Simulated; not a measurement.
# Calculated records

### CoO (model structure) sheet: optical absorption

The cell holds 4 atoms: 2 Co and 2 O. Its edges and angles: a = 3.943 Å, b = 3.943 Å, c = 15.860 Å, α = 90.0°, β = 90.0°, γ = 90.0°. All S replaced by O in a single layer of CoS. Vacuum lies along c.

```yaml
method: DFT, PBE+U, plane-wave PAW, default files, scalar-relativistic, independent-particle optical response without local fields (and 2 further levels or steps)
program: unnamed code
settings_of_one_run: response mesh 12×12×1, line width 0.1 eV, cutoff 420 eV, Gaussian occupations, smearing width 0.02 eV, geometry relaxed, collinear spin, starting moments 2 2 0 0 μB
cost: 3 runs, 3.6 min in all on 4 threads of Intel Xeon Platinum 8488C (Sapphire Rapids), shared host (the runs of this entry)
notes: The run is spin-polarised, with a total moment of 6.00 μB a cell (absolute 6.04). Values taken over the cell’s volume include its vacuum. The program’s warnings: optics gap not shown off mesh. Excitons and phonon-assisted transitions are missing, and so are local fields. The magnetic state comes from one start and need not be the lowest.
gap_on_the_path: 1.60 eV
static_polarisability_along_x: 1.25 Å
onset_0p5_absorbance_or_the_direct_gap_if_higher: 2.60 eV
strongest_absorbance_peak: 7.60 eV
peak_absorbance: 8.39 %
```

At this level (PBE+U, independent particles) the CoO sheet has a static in-plane polarisability of 1.25 Å and absorbs 0.0 % of green light at normal incidence. In the base run the highest peak of the absorbance is 8.4 % of normally incident light, at 7.60 eV (E ∥ x, up to 20 eV).

[Logs are printed without paths, hosts, clocks, repeated set-up lines and the standing remarks that a program may print on its own settings, such as how far it seeks lower states.]

[Hosts, paths, dates, database ids (printed as entryN), source tags and the programs' standing remarks are cut or masked in the printed files.]
